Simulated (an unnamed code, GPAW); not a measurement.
# How Mn2ZnAsP (model structure) absorbs and reflects light, part 3 of 3

Aim: the dielectric function of Mn2ZnAsP (model structure), and the optical constants that follow from it. The cell was made here by substitution or stacking, whether or not such a phase is known. It was built so: 1 of the 2 As atoms of the cell replaced by P in the P-3m1 structure of Mn2ZnAs2. The cell is first relaxed with the unnamed code.

GPAW 26.7.0; DFT, LDA, plane-wave PAW (GPAW data sets), scalar-relativistic, RPA, optical limit.

So far. Step 3 (Ground state): There are states at the Fermi level within the smearing, so the occupations stay smeared and the carriers get a Drude term.

**5. Dielectric function, RPA**

Local fields let the induced charge screen the field inside the cell, which as a rule lowers ε, most along directions where the density is uneven.

This step: DFT, LDA, plane-wave PAW (GPAW data sets), scalar-relativistic, RPA, optical limit (GPAW 26.7.0).

df.py

```python
from gpaw.response.df import DielectricFunction

df = DielectricFunction('full.gpw', frequencies={'type': 'nonlinear', 'domega0': 0.03, 'omega2': 8},
                        ecut=50,
                        eta=0.15,
                        nbands=51,
                        rate=0.1,
                        txt='df.txt')
for direction in ['x', 'z']:
    df.get_dielectric_function(xc='RPA', direction=direction, filename=f'df_{direction}.csv')
```

The run is started by

```bash
$ OMP_NUM_THREADS=1 python df.py
```

Numbers of over 12 decimals in the logs are rounded to 6 here.

Output:

```text
Using integrator: PointIntegrator
NonLinearFrequencyDescriptor(from 0.000 to 100.485 eV, 541 points)
Nonperiodic BCs:  [False False False]
Using integrator: PointIntegrator
NonLinearFrequencyDescriptor(from 0.000 to 100.485 eV, 541 points)
Nonperiodic BCs:  [False False False]
Using integrator: PointIntegrator

Calculating chi0 body with:
    Ground state adapter containing:
    Number of spins: 2
    Number of kpoints: 864
    Number of irreducible kpoints: 100
    Number of completely occupied states: 23
    Number of partially occupied states: 29

    Linear response parametrization:
    q_c: [0.0, 0.0, 0.0]
    Number of frequency points: 541
    Planewave cutoff: 50.0
    Number of bands: 51
    Number of planewaves: 55
    Broadening (eta): 0.15

Integrating chi0 body.

Symmetries of q_c:
    Direct symmetries (Uq -> q): 6
    Indirect symmetries (TUq -> q): 6
In total 12 allowed symmetries.

100 groups of equivalent kpoints. 88.425926% reduction.

Integral kind: spectral function

Calculating chi0 optical extensions with:
    Ground state adapter containing:
    Number of spins: 2
    Number of kpoints: 864
    Number of irreducible kpoints: 100
    Number of completely occupied states: 23
    Number of partially occupied states: 29

    Linear response parametrization:
    Number of frequency points: 541
    Planewave cutoff: 50.0
    Number of bands: 51
    Number of planewaves: 55
    Broadening (eta): 0.15
Integrating chi0 head and wings.

Symmetries of q_c:
    Direct symmetries (Uq -> q): 6
    Indirect symmetries (TUq -> q): 6
In total 12 allowed symmetries.

100 groups of equivalent kpoints. 88.425926% reduction.

Integral kind: spectral function wings

Calculating drude chi0 with:
    Number of frequency points:541
    Plasma frequency decay rate: 0.1 eV

    Ground state adapter containing:
    Number of spins: 2
    Number of kpoints: 864
    Number of irreducible kpoints: 100
    Number of completely occupied states: 23
    Number of partially occupied states: 29

Symmetries of q_c:
    Direct symmetries (Uq -> q): 6
    Indirect symmetries (TUq -> q): 6
In total 12 allowed symmetries.

100 groups of equivalent kpoints. 88.425926% reduction.

Integral kind: intraband
Plasma frequency:
[[3.48-0.j 0.  +0.j 0.  +0.j]
 [0.  +0.j 3.48-0.j 0.  +0.j]
 [0.  +0.j 0.  +0.j 1.68-0.j]]
```

The Im ε has structure finer than the step of the table below, so its rows give means over 0.5 eV, whole bins alone (the curve runs from 0.305 to 15.0 eV). Peaks (eV: height): E ∥ z 1.52: 31.5.

Sum at mesh points, not converged in k. Table of Im ε by photon energy; means over each step:

```
photon energy (eV)  E ∥ x  E ∥ z
               1.0   34.1   24.9
               1.5   30.5   29.1
               2.0   23.0   17.8
               2.5   17.1   12.3
               3.0   13.3   12.9
               3.5   10.6   11.1
               4.0   8.88   9.59
               4.5   8.03   8.28
               5.0   7.83   8.09
               5.5   7.93   9.08
               6.0   7.42   8.95
               6.5   5.27   8.06
               7.0   4.12   6.59
               7.5   3.89   5.06
               8.0   4.92   4.96
               8.5   4.51   4.99
               9.0   4.18   4.46
               9.5   3.49   3.19
              10.0   3.07   2.38
              10.5   2.47   2.00
              11.0   2.16   1.69
              11.5   1.88   1.45
              12.0   1.71   1.31
              12.5   1.54   1.33
              13.0   1.43   1.32
              13.5   1.31   1.23
              14.0   1.15   1.07
              14.5   1.04  0.990
```

Values under 1 per cm are given as 1; sum at mesh points, not converged in k. Table of absorption coefficient by photon energy:

```
photon energy (eV)  E ∥ x (1/cm)  E ∥ z (1/cm)
             0.492         3.0e5         1.5e5
             1.010         3.7e5         2.5e5
             1.486         5.6e5         5.0e5
             1.985         6.9e5         6.0e5
             2.508         7.9e5         5.5e5
             3.018         8.7e5         7.2e5
             3.510         8.9e5         7.8e5
             3.980         9.4e5         8.5e5
             4.516         9.4e5         8.7e5
             4.981         1.0e6         9.0e5
             5.515         1.2e6         1.1e6
             6.021         1.4e6         1.3e6
             6.494         1.4e6         1.5e6
             6.985         1.3e6         1.6e6
             7.496         1.1e6         1.5e6
             8.026         1.4e6         1.5e6
             8.516         1.5e6         1.7e6
             9.023         1.6e6         1.8e6
             9.483         1.7e6         1.8e6
            10.026         1.7e6         1.7e6
            10.519         1.6e6         1.6e6
            11.029         1.6e6         1.6e6
            11.479         1.6e6         1.5e6
            12.023         1.6e6         1.4e6
            12.504         1.6e6         1.4e6
            13.000         1.5e6         1.4e6
            13.512         1.5e6         1.5e6
            14.040         1.5e6         1.4e6
            14.493         1.5e6         1.4e6
```

Sum at mesh points, not converged in k. Table of reflectivity at normal incidence by photon energy; read off at these points:

```
photon energy (eV)  E ∥ x (%)  E ∥ z (%)
              0.50       72.0       58.0
              1.00       58.5       52.2
              1.50       58.7       57.1
              1.63       58.8       58.1
              2.00       56.5       51.7
              2.50       54.0       41.5
              3.00       51.5       43.7
              3.50       46.8       41.4
              4.00       44.6       39.9
              4.50       39.9       36.6
              5.00       39.4       34.5
              5.50       40.5       38.3
              6.00       45.4       41.3
              6.23       47.8       42.6
              6.50       46.3       43.6
              7.00       40.1       46.7
              7.50       30.0       42.4
              8.00       33.8       39.8
              8.50       38.3       41.5
              9.00       39.4       47.6
              9.50       42.2       52.0
             10.00       43.6       52.5
             10.24       44.5       50.7
             10.50       43.7       48.8
             11.00       42.7       48.7
             11.50       41.8       45.9
             12.00       40.3       42.5
             12.50       40.1       35.5
             13.00       37.0       34.8
             13.50       38.6       35.7
             14.00       38.2       35.8
             14.50       36.9       33.2
```

Sum at mesh points, not converged in k. Table of Im ε, E ∥ x by photon energy; read off at these points:

```
photon energy (eV)  without local fields  with local fields
               0.5                  57.8               57.6
               1.0                  34.0               33.6
               1.5                  31.4               31.0
               2.0                  23.5               23.0
               2.5                  17.3               17.0
               3.0                  13.7               13.4
               3.5                  10.9               10.7
               4.0                  9.04               8.78
               4.5                  8.24               8.04
               5.0                  7.90               7.81
               5.5                  8.12               7.95
               6.0                  7.80               7.62
               6.5                  5.28               5.21
               7.0                  4.15               4.10
               7.5                  3.85               3.78
               8.0                  5.17               5.03
               8.5                  4.49               4.41
               9.0                  4.38               4.20
               9.5                  3.63               3.45
              10.0                  3.27               3.11
              10.5                  2.64               2.45
              11.0                  2.35               2.16
              11.5                  2.07               1.85
              12.0                  1.86               1.69
              12.5                  1.62               1.55
              13.0                  1.53               1.43
              13.5                  1.39               1.31
              14.0                  1.22               1.15
              14.5                  1.10               1.04
```

Sum at mesh points, not converged in k. The loss function −Im 1/ε at q → 0 by energy loss; read off at these points:

```
energy loss (eV)   E ∥ x   E ∥ z
            0.50  0.0167  0.0197
            1.00  0.0277  0.0253
            1.50  0.0317  0.0288
            2.00  0.0434  0.0577
            2.50  0.0577  0.0783
            3.00  0.0717  0.0698
            3.50  0.0914  0.0876
            4.00   0.110   0.104
            4.50   0.124   0.119
            5.00   0.128   0.119
            5.50   0.125   0.107
            6.00   0.120   0.111
            6.50   0.152   0.120
            7.00   0.207   0.130
            7.44   0.264   0.167
            7.50   0.261   0.172
            8.00   0.196   0.182
            8.50   0.204   0.174
            9.00   0.206   0.160
            9.50   0.221   0.172
           10.00   0.228   0.203
           10.50   0.267   0.258
           11.00   0.300   0.294
           11.50   0.346   0.364
           12.00   0.387   0.446
           12.50   0.419   0.538
           13.00   0.490   0.559
           13.50   0.501   0.575
           14.00   0.569   0.653
           14.50   0.652   0.762
```

Optical constants at common wavelengths, from n + ik = √ε:

```
wavelength (nm)   n x    k x  R (%) x   1/α x   n z    k z  R (%) z   1/α z
           1550  4.69  3.869     60.4   32 nm  4.96  2.554     52.8   48 nm
            800  4.09  3.715     58.8   17 nm  4.45  3.521     57.7   18 nm
            532  2.86  3.285     55.5   13 nm  2.70  2.371     44.1   18 nm
            405  2.29  2.829     51.3   11 nm  2.84  2.390     44.5   13 nm
            365  2.14  2.520     47.2   12 nm  2.54  2.193     41.4   13 nm
            308  1.90  2.283     44.2   11 nm  2.26  2.094     39.8   12 nm
            193  1.29  2.114     46.9  7.3 nm  1.84  2.224     43.4  6.9 nm
```

A polished face would reflect 51 % of daylight and look light grey (CIE x = 0.325, y = 0.337 under D65).

**6. What came out**

At this level (LDA, RPA) Mn2ZnAsP is a metal. The mesh is too coarse to trust the carriers' weight, the reflectivity or the colour to better than tens of per cent. The cell shrank by 22.5 % in volume. A polished face would reflect 51 % of daylight and look light grey (CIE x = 0.325, y = 0.337 under D65). The carriers' damping of 0.1 eV is typed, not computed; it shapes the response at the lowest energies. The magnetic state comes from one start and need not be the lowest. In this version of GPAW the matrix elements of the optical limit are incomplete, which can lower ε − 1 by up to a tenth where first-row anions or d states rule, and shift it by more in d metals. GPAW's carrier term has the form −ωp²/(ω + i·rate)², which damps like twice the rate and fails at low energy, so the curves leave the lowest energies out. The sum runs over mesh points 0.18 Å⁻¹ apart with no interpolation, so peaks are partly noise of the mesh, and the Drude plasma energy, a sum over the Fermi surface, isn't converged.

[Machine, clock and banner lines and Python warnings are left out of the logs.]

[Logs are printed without paths, hosts, clocks, repeated set-up lines and the standing remarks that a program may print on its own settings, such as how far it seeks lower states.]

[Hosts, paths, dates, database ids (printed as entryN), source tags and the programs' standing remarks are cut or masked in the printed files.]
